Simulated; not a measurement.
# Mo_C in C (Fd-3m), charge +1, part 2 of 2

One charge state (+1) of a substitutional impurity in C (Fd-3m), run in a cell of 128 host atoms with 1 C taken out and 1 Mo put in.

Plane-wave PAW DFT, PBEsol; relaxation and single points of a defect supercell at fixed charge in a uniform background.

So far: The structure; Relaxation, PBEsol.

## (2) Relaxation, PBEsol (continued)

Level of this step: plane-wave PAW DFT, PBEsol; relaxation of all atoms of a defect supercell at fixed charge in a uniform background; PAW set soft_1.

The steps of the relaxation (22 of 45):

```
step  energy less that of the first step (eV)  largest force component (eV/Å)
   1                                   0.0000                         19.8394
   3                                 -21.2565                          2.2742
   5                                 -21.1760                          2.7091
   7                                 -21.6685                          0.5549
   9                                 -21.7022                          0.2743
  11                                 -21.7146                          0.3292
  14                                 -21.6962                          0.7359
  16                                 -21.7240                          0.0302
  18                                 -21.7241                          0.0022
  20                                 -21.7241                          0.0012
  22                                 -21.7241                          0.0052
  24                                 -21.7230                          0.1395
  26                                 -21.7241                          0.0162
  28                                 -21.7241                          0.0181
  30                                 -21.7242                          0.0218
  32                                 -21.7242                          0.0261
  35                                 -21.7243                          0.0184
  37                                 -21.7248                          0.0596
  39                                 -21.7250                          0.0367
  41                                 -21.7251                          0.0178
  43                                 -21.7253                          0.0400
  45                                 -21.7254                          0.0172
```

Relaxation steps 5, 7, 14, 24, 34, 38 were tried and not accepted.

The atoms that moved most (Å, from the sites as typed, ahead of the random displacement):

```csv
atom,dx,dy,dz,length
C84,-0.169,-0.173,0.287,0.375
C54,0.289,-0.170,-0.166,0.374
C78,-0.183,0.229,-0.183,0.345
Mo85,-0.175,-0.225,-0.175,0.335
C86,0.073,0.058,0.071,0.117
C77,-0.058,0.047,-0.058,0.094
C61,0.074,-0.051,0.001,0.090
C91,0.001,-0.051,0.072,0.089
```

The largest force component ends at 0.0172 eV/Å, within the tolerance of 0.02 eV/Å. The energy fell by 21.73 eV, counted from the randomly displaced start.

Neighbours of Mo85 at the end:

| atom | distance (Å) |
| --- | --- |
| C54 | 1.816 |
| C84 | 1.817 |
| C78 | 1.846 |
| C86 | 1.988 |
| C53 | 2.277 |
| C83 | 2.281 |
| C77 | 2.363 |
| C91 | 2.588 |
| C61 | 2.589 |
| C115 | 2.620 |
| C55 | 2.621 |
| C79 | 2.636 |
| C109 | 2.636 |
| C52 | 2.637 |

## (3) Single point

The relaxed structure is kept and the sampling changed to a 2×2×2 shifted mesh. This run also reports how far each state near the gap is spread, and the spin density at the nuclei.

The sampling is now a 2×2×2 shifted mesh.

qp1_M1.point/input.yaml

```yaml
crystal:
  checkpoint: "../qp1_M1.relax.run"
  host: checkpoint
total_charge: 1
basis:
  ecutwfc: 420
  xc_grid: 2
hamiltonian:
  xc: pbesol
  pseudopotentials: { kind: paw, paw: { folder: soft_1 }, xc_functional: pbe }
kpoints:
  mp_grid: { grid: [2, 2, 2], shift: [0.5, 0.5, 0.5] }
magnetization:
  spin_polarized: true
  initial_magnetization: 1
  spin_locking: { lock_magnetization: hard }
scf:
  occupations: { method: fermi_dirac, width: 0.01 }
  max_iter: 100
output:
  forces: true
  eigenvalues: true
  charged_corrections:
    epsilon: 5.87
    static_epsilon: 5.87
    defect_position: [0.5, 0.5, 0.5]
  eigenstates: { localisation: true }
  populations: true
  efg: {}
  band_densities: [{ bands: [v1, v1] }, { bands: [c1, c1] }]
  write_density: true
  write_potential: true
  volumetric_format: npy
  elf: true
checkpoint:
  read: "../qp1_M1.relax.run"
  write: "../qp1_M1.point.run"
  compress: false
  write_wavefunctions: false
  write_every: 100000
```

Command:

```sh
$ dft run input.yaml --threads 4 --pin off --max-ram 7536MiB --backend cpu --events-out ev --progress --plain --runs-dir out
```

Numbers of over 12 decimals in the logs are rounded to 6 here.

What it wrote:

```text
[...]
crystal.checkpoint: the structure is that of <dir>, a `relax` run, at its step 45: its result, under pbesol at a charge of 1 e; 128 atoms read, 0 with a starting moment; crystal.structure_sha256 for this input is
Mo: output.efg is read without spin–orbit coupling, which moves field gradients at and beside such atoms by some per cent and up to a factor of two; PAW files take it under magnetization.noncollinear and magnetization.spin_orbit
[...]
Crystal: 128 atoms, lattice volume = 718.100 Å³
Basis set: ecut = 420 eV, 14163 PW (Γ), exchange–correlation on 144×144×144 points (8 copies of the dense FFT grid, shifted against one another)
Bands: 389, of which v1, the nominal top of the filled ones, is band 261 counted from 1 (260 counted from 0)
Symmetry: 1 space group operations
[...]
k-points: 4 of 8 (time reversal used)
[...]
Starting moments: Σ|m| = 1 μB on 128 of 128 sites; this step starts from the density that it was given
[...]
SCF iter   6: F=-36226.333453 eV  HF=-36226.333453 eV  |F-HF|=1.19e-8  |Δ(HF+E_count)|=   1.25e-6  Δρ=2.05e-6 (↑1.92e-6 ↓2.05e-6)  dr2=8.27e-8  dr2_m=7.05e-10  M=1.000 μB ∫|m|=1.121 μB  ethr=1.92e-11  ⟨swp⟩=12.0  Hψ=20608  notcnv=0
SCF 1 converged in 6 iterations: F = -36226.333453 eV  dr2 = 8.27e-8
[...]
SCF converged after 6 iterations
Stability checked in part: among states of this total moment the steps that led to this state did not find it unstable. No probe was made; neither looks for a lower state of another moment (fixed_total_moment; see scf.lower_state_search)
Magnetization: 1.0000 μB (261.0000 up, 260.0000 down)
Absolute magnetization: 1.1224 μB (∫|ρ↑−ρ↓|, with the PAW one-centre terms)
[...]
Per-site moments (μB) at R_I (Å): [(8.21034731535491e-6, 0.634007), (-3.1409614347594935e-5, 0.633822), (6.6491509818734e-5, 0.633050), [... 125 left out ...]
Free energy (F): -36226.333453 eV
[...]
Internal energy: -36226.333452 eV  (E = F + TS)
E sigma→0 (E₀):  -36226.333453 eV
Entropy (-TS):   -0.000000 eV (-0.000 meV/atom)
Fermi energy:    14.783444 (↑ 14.783444, ↓ 14.419129) eV
[...]
--- Forces (eV/Å), atoms counted from 1 ---
  atom   1  C      0.03258427     0.03479322     0.03372130
  atom   2  C     -0.03608676    -0.03620508    -0.03447912
  [... 50 atoms left out ...]
  atom  53  C      0.09572081    -0.01232194    -0.01189147
  atom  54  C     -0.24273929     0.12130132     0.06937674
  [... 23 atoms left out ...]
  atom  78  C      0.08553960    -0.24743429     0.09130169
  [... 4 atoms left out ...]
  atom  83  C     -0.01157179    -0.00921934     0.09897065
  atom  84  C      0.07837632     0.13712545    -0.25415878
  atom  85  Mo    -0.03359315    -0.06371007    -0.02983420
  atom  86  C     -0.02477860    -0.01721626    -0.02446400
  atom  87  C      0.03478418     0.03858775     0.01526355
  [... 5 atoms left out ...]
  atom  93  C      0.04244452     0.01331001     0.04393318
  [... 23 atoms left out ...]
  atom 117  C      0.01432426     0.03729858     0.03473774
  [... 11 atoms left out ...]
  max |Σ_I F_I| component: 1.16e-4 eV/Å
--- PAW observables at the nuclei: V_zz in 10²¹ V/m², potentials from the cell's mean, atoms counted from 1 ---
  [... 104 lines on atoms farther from the defect left out ...]
  atom  53  C  V_zz =    +0.827301   η = 0.0939   by run symmetry: allowed
            electrostatic potential = -418.684042 V   contact ρ = 860.068965 e/Å³   contact ρ_s (e/Å³): all electrons +0.062344, valence +0.067036
  atom  54  C  V_zz =    -2.987556   η = 0.7806   by run symmetry: allowed
[...]
atom  78  C  V_zz =    -2.687978   η = 0.3185   by run symmetry: allowed
[...]
atom  83  C  V_zz =    +0.777775   η = 0.1467   by run symmetry: allowed
[...]
atom  84  C  V_zz =    -2.969224   η = 0.7494   by run symmetry: allowed
[...]
atom  85  Mo V_zz =   -12.854074   η = 0.1676   by run symmetry: allowed
[...]
atom  86  C  V_zz =    -2.543269   η = 0.1511   by run symmetry: allowed
[...]
atom  87  C  V_zz =    +0.152936   η = 0.2689   by run symmetry: allowed
[...]
atom  93  C  V_zz =    -0.252256   η = 0.5861   by run symmetry: allowed
[...]
atom 117  C  V_zz =    +0.183171   η = 0.2276   by run symmetry: allowed
[...]
--- Charged-cell corrections in eV (Makov–Payne, q = +1.000 e, ε = 5.870) ---
[...]
E_corr1          = +0.395605  (monopole, q²α_M/2εL)
[...]
--- Band table (eV; the first three rows and the last of 8) ---
[...]
[... further k-points left out ...]
--- Löwdin populations: 128 sites ---
  site symbol       q [e]    m [muB]
     0      C      3.9822     0.0000
     1      C      3.9825    -0.0001
  [... 50 atoms left out ...]
    52      C      3.9958     0.0090
    53      C      4.0596    -0.0140
  [... 23 atoms left out ...]
    77      C      4.0812    -0.0021
  [... 4 atoms left out ...]
    82      C      3.9964     0.0111
    83      C      4.0608    -0.0132
    84     Mo     13.1108     0.8477
    85      C      4.1831    -0.0139
    86      C      3.9774     0.0067
  [... 5 atoms left out ...]
    92      C      3.9839     0.0248
  [... 23 atoms left out ...]
   116      C      3.9774     0.0056
  [... 11 atoms left out ...]
  spilling = 0.003257 (of n_electrons = 521.000000)
--- Band densities, each state counted as filled ---
  window                                       electrons  max residual (eV)  cut levels
  bands: [v1, v1]                    1.000000 + 1.000000             4.2e-4           0
  bands: [c1, c1]                    1.000000 + 1.000000             4.9e-4           0
```

It took 3.4 min on 4 threads of Arm Neoverse V2, shared host; peak memory 5.6 GiB; 13 min of CPU time.

Under PBEsol at a 2×2×2 shifted mesh the largest force component on this structure is 0.25 eV/Å, so it isn't at rest in these settings.

From eigenstates.tsv, first k-point; energies on the run's zero. The participation number counts the atoms that a state is spread over, of 128; bands count from 0.

```
spin  band  energy (eV)  occupation  participation  largest share on  share
down   254       12.745        1.00           44.5               C86   0.09
down   255       12.791        1.00           45.4              Mo85   0.11
down   256       12.841        1.00           32.1               C78   0.11
down   257       13.185        1.00           98.7               C86   0.04
down   258       13.633        1.00          119.2              Mo85   0.03
down   259       13.643        1.00          119.6              Mo85   0.03
down   260       15.210        0.00            3.1              Mo85   0.56
down   261       15.591        0.00            2.9              Mo85   0.58
down   262       17.780        0.00           16.1              Mo85   0.18
down   263       17.933        0.00           26.5              Mo85   0.13
down   264       18.011        0.00           22.5              Mo85   0.15
  up   255       12.743        1.00           60.3              Mo85   0.09
  up   256       12.775        1.00           35.9               C86   0.10
  up   257       13.165        1.00          112.0               C86   0.03
  up   258       13.615        1.00          118.5              Mo85   0.03
  up   259       13.629        1.00          119.8              Mo85   0.02
  up   260       14.650        1.00            3.0              Mo85   0.57
  up   261       14.921        0.00            3.1              Mo85   0.55
  up   262       17.700        0.00           14.8              Mo85   0.19
  up   263       17.844        0.00           23.5              Mo85   0.15
  up   264       17.918        0.00           22.0              Mo85   0.15
  up   265       18.364        0.00          106.3               C77   0.02
```

Under PBEsol at the first k-point of a 2×2×2 shifted mesh, the highest filled state is spin up, spread over 3 of 128 atoms, and the lowest empty one, 0.27 eV above it, is spin up, spread over 3 of 128 atoms.

Löwdin populations of the atoms near the centre, and their excess over far atoms of the same element, which can also hold differences between inequivalent host sites (the log counts sites from 0):

| atom | distance from the centre (Å) | electrons | excess |
| --- | --- | --- | --- |
| Mo85 | 0.33 | 13.111 | - |
| C86 | 1.66 | 4.183 | 0.201 |
| C78 | 1.88 | 4.081 | 0.099 |
| C54 | 1.90 | 4.060 | 0.077 |
| C84 | 1.90 | 4.061 | 0.078 |
| C117 | 2.52 | 3.977 | -0.005 |
| C87 | 2.53 | 3.977 | -0.005 |
| C93 | 2.53 | 3.984 | 0.001 |

The largest moments in the atoms' spheres: Mo85 0.39, C77 0.02, C93 0.02, C70 0.01, C54 -0.01, C84 -0.01 μB.

Isotropic hyperfine couplings from the contact spin densities (Fermi contact term with core polarisation, no dipolar part), the largest:

```csv
atom,isotope,distance from the centre (Å),contact spin density (e/Å³),A (MHz)
C77,13C,2.59,0.383,63.8
Mo85,95Mo,0.33,-1.12,48.7
C93,13C,2.53,0.239,39.8
C52,13C,2.94,0.146,24.4
C70,13C,3.93,0.123,20.6
C86,13C,1.66,-0.0796,-13.3
C83,13C,2.55,0.0775,12.9
C87,13C,2.53,0.0679,11.3
C109,13C,2.58,0.0674,11.2
C115,13C,2.60,0.0650,10.8
```

Spin density in the ac plane at fractional y = 0.500, through the centre, with atoms of C and Mo within 0.45 Å of it.

Values in e/Å³, 13 rows by 16 columns, each cell a mean:
```
0.00 0.00 0.00 0.00 0.00 0.00 0.00 0.00 0.00 0.00 0.00 0.00 0.00 0.00 0.00 0.00
0.00 0.00 0.00 0.00 0.00 0.00 0.00 0.00 0.00 0.00 0.00 0.00 0.00 0.00 0.00 0.00
0.00 0.00 0.00 0.00 0.00 0.00 0.00 0.00 0.00 0.00 0.00 0.00 0.00 0.00 0.00 0.00
0.00 0.00 0.00 0.00 0.01 0.00 0.00 0.00 0.01 0.00 0.00 0.00 0.00 0.00 0.00 0.00
0.00 0.00 0.00 0.00 0.00 0.00 0.00 0.00 0.00 0.00 0.00 0.00 0.00 0.00 0.00 0.00
0.00 0.00 0.00 0.00 0.01 0.00 0.00 0.04 0.05 0.00 0.00 0.01 0.00 0.00 0.00 0.00
0.00 0.00 0.00 0.00 0.00 0.00 0.08 0.19 0.14 0.03 0.00 0.00 0.00 0.00 0.00 0.00
0.00 0.00 0.00 0.00 0.00 0.00 0.04 0.17 0.05 0.00 0.00 0.00 0.00 0.00 0.00 0.00
0.00 0.00 0.00 0.00 0.00 0.01 0.00 0.01 0.00 0.00 0.00 0.00 0.00 0.00 0.00 0.00
0.00 0.00 0.00 0.00 0.00 0.00 0.00 0.00 0.01 0.01 0.00 0.01 0.00 0.00 0.00 0.00
0.00 0.00 0.00 0.00 0.00 0.00 0.00 0.00 0.00 0.00 0.00 0.00 0.00 0.00 0.00 0.00
0.00 0.00 0.00 0.00 0.00 0.00 0.00 0.00 0.00 0.00 0.00 0.00 0.00 0.00 0.00 0.00
0.00 0.00 0.00 0.00 0.00 0.00 0.00 0.00 0.00 0.00 0.00 0.00 0.00 0.00 0.00 0.00
```
Columns run along a (10.1 Å), rows up along c (10.1 Å). Atoms in or near the plane, at fractional coordinates: C at (0.00, 0.00), C at (0.00, 0.25), C at (0.00, 0.50), C at (0.00, 0.75), C at (0.25, 0.00), C at (0.25, 0.25), C at (0.24, 0.50), C at (0.24, 0.76), C at (0.50, 0.00), C at (0.50, 0.24), Mo at (0.48, 0.48), C at (0.50, 0.75), C at (0.75, 0.00), C at (0.76, 0.24) and more.

Electrostatic potential energy in the ac plane at fractional y = 0.500, through the centre, with atoms of C and Mo within 0.45 Å of it. With pseudopotentials it is smooth inside the atoms' cores, unlike the true potential.

Ten even steps from '_' (-49 eV) to '@' (14 eV), each cell a mean:
```
..::##@@@@%%==..::##@@@@%%==..::##@@@@%%==..::##@@@@%%==
##**%%@@@@@@@@##**%%@@@@@@@@##**%%@@@@@@@@##**%%@@@@@@@@
%%####@@@@@@@@%%####@@@@@@@@@@####@@@@@@@@@@####@@@@@@@@
%%**++##%%%%%%%%**++##@@%%%%%%**++##@@@@%%%%**++##@@%%%%
++##****%%==::==##****%%**--++##****%%**==++##****%%**--
__==%%%%%%++____==%%%%@@++..__==%%%%%%++..__==%%%%%%++..
..--##@@@@%%==::==%%@@@@%%==..::##@@@@%%==..::##@@@@%%==
##**%%@@@@@@%%####%%@@@@@@@@##**%%@@@@@@@@##**%%@@@@@@@@
%%####@@@@@@@@%%%%%%@@@@@@@@@@%%##@@@@@@@@@@####@@@@@@@@
%%**++##%%%%%%%%##%%%%####%%%%##++##%%@@%%%%**++##@@%%%%
++##****%%++--++##%%##==::--++%%####%%**==++##****%%**--
__==%%%%%%++____==%%##--____..++%%@@@@**..__==%%%%%%**..
..--##@@@@%%==..--##%%++..____..**@@@@%%==..::##@@@@%%==
##**%%@@@@@@%%##**%%@@%%++..__..++%%@@@@@@##**%%@@@@@@@@
@@####@@@@@@@@%%####@@@@%%##++++##@@@@@@@@@@##%%@@@@@@@@
%%**++**@@@@%%%%**++##@@@@%%%%%%%%%%@@@@@@@@**++##@@@@%%
++##****%%**--++##****%%**==++%%####%%##++++##****%%**--
__==%%%%%%**..__==%%%%%%++..__==%%%%%%**..__--%%%%%%**..
..::##@@@@%%==..::##@@@@%%==..::##@@@@%%==....**@@@@%%==
##**%%@@@@@@@@##**%%@@@@@@%%**++##@@@@@@%%**++##@@@@@@@@
@@####@@@@@@@@@@####@@@@@@@@@@####@@@@@@@@@@##%%@@@@@@@@
%%**++##@@%%%%%%**++**@@@@%%%%**++##@@@@%%%%##++##%%@@%%
++##****%%**--++##****%%**==++##****%%**==++##****##**--
__==%%%%%%**..__==%%%%%%++..__==%%%%%%++..__==%%%%%%**..
```
Columns run along a (10.1 Å; values clipped at the 3rd and 97th percentile), rows up along c (10.1 Å). Atoms in or near the plane, at fractional coordinates: C at (0.00, 0.00), C at (0.00, 0.25), C at (0.00, 0.50), C at (0.00, 0.75), C at (0.25, 0.00), C at (0.25, 0.25), C at (0.24, 0.50), C at (0.24, 0.76), C at (0.50, 0.00), C at (0.50, 0.24), Mo at (0.48, 0.48), C at (0.50, 0.75), C at (0.75, 0.00), C at (0.76, 0.24) and more.

ELF in the ac plane at fractional y = 0.500, through the centre, with atoms of C and Mo within 0.45 Å of it. It is the smooth field of the valence electrons, not physical close to the nuclei.

Ten even steps from '0' (0.07) to '9' (0.86), each cell a mean:
```
2463244346325424632542463245
8972004897300489720048972004
7885213688510368851026985103
7757866775775577577557757755
7977984797798579779857977984
1786771178688217868821786882
3563145455225434632542463254
8972016886101489830048972004
7984114676300378852026985102
7756656766421258667557757755
7977984786456556879857977985
1786881166247675567821786782
2563254355137667223542463254
8973015897215767300148973004
6885102688511224420026985102
7756755775665444654447757755
7977995797798678768767977985
1786782168678216857831786782
2463254346325424644551364244
8973004897301589730137984004
6885102688510269841025995102
7757755775775577566557766655
7977985797798579779857977985
1786782178688217868821786882
```
Columns run along a (10.1 Å), rows up along c (10.1 Å). Atoms in or near the plane, at fractional coordinates: C at (0.00, 0.00), C at (0.00, 0.25), C at (0.00, 0.50), C at (0.00, 0.75), C at (0.25, 0.00), C at (0.25, 0.25), C at (0.24, 0.50), C at (0.24, 0.76), C at (0.50, 0.00), C at (0.50, 0.24), Mo at (0.48, 0.48), C at (0.50, 0.75), C at (0.75, 0.00), C at (0.76, 0.24) and more.

## (4) Results

* charge: +1
* total moment: 1.00 μB, locked in the input
* energy gained in the first finished relaxation of this state as set up: 21.73 eV, from the randomly displaced start
* largest displacement from the ideal sites: 0.38 Å
* neighbours of Mo85: C 1.82, C 1.82, C 1.85, C 1.99, C 2.28, C 2.28 Å
* correction by place-levels, image charge and alignment (PBEsol): 0.73 eV
* move of Mo85 off its site: 0.33 Å
* highest filled state at the first k-point: spin up, spread over 3 of 128 atoms
* lowest empty state at the first k-point: 0.27 eV above it, spin up, spread over 3 of 128 atoms

In words: At charge +1 the cell relaxes by 21.73 eV from its start (a figure that depends in part on that start) in its first finished relaxation; after the last one (PBEsol) atoms stand up to 0.38 Å from the ideal sites; at the first k-point the highest filled state is spread over 3 of 128 atoms and the lowest empty one lies 0.27 eV above it. place-levels (PBEsol) holds charge +1 at 1 μB, and puts (+1/0) at 0.33 eV above the valence top, with a gap of 4.02 eV. The energy fell by 21.725 eV from the randomly displaced start; against the sites as typed, C84 ends farthest off, by 0.38 Å. Against a neutral run at the same places, place-levels reads the difference in charge as narrow (0.91 Å where it is widest against the cell, wide from 1.42 Å); the carrier so read can be that of either run. Keep in mind: PBEsol makes the gap too small and tends to spread out bound carriers; force components of up to 0.25 eV/Å remain in a run at the final settings.

[Logs are printed without paths, hosts, clocks, repeated set-up lines and the standing remarks that a program may print on its own settings, such as how far it seeks lower states.]

[Hosts, paths, dates, database ids (printed as entryN), source tags and the programs' standing remarks are cut or masked in the printed files.]

[A defect's name tells the site on which it was built; relaxed atoms can leave that site.]

[For some hosts the program warned that the k-mesh of the response run may be too coarse for force constants and the static dielectric constant; such warnings are not shown here.]
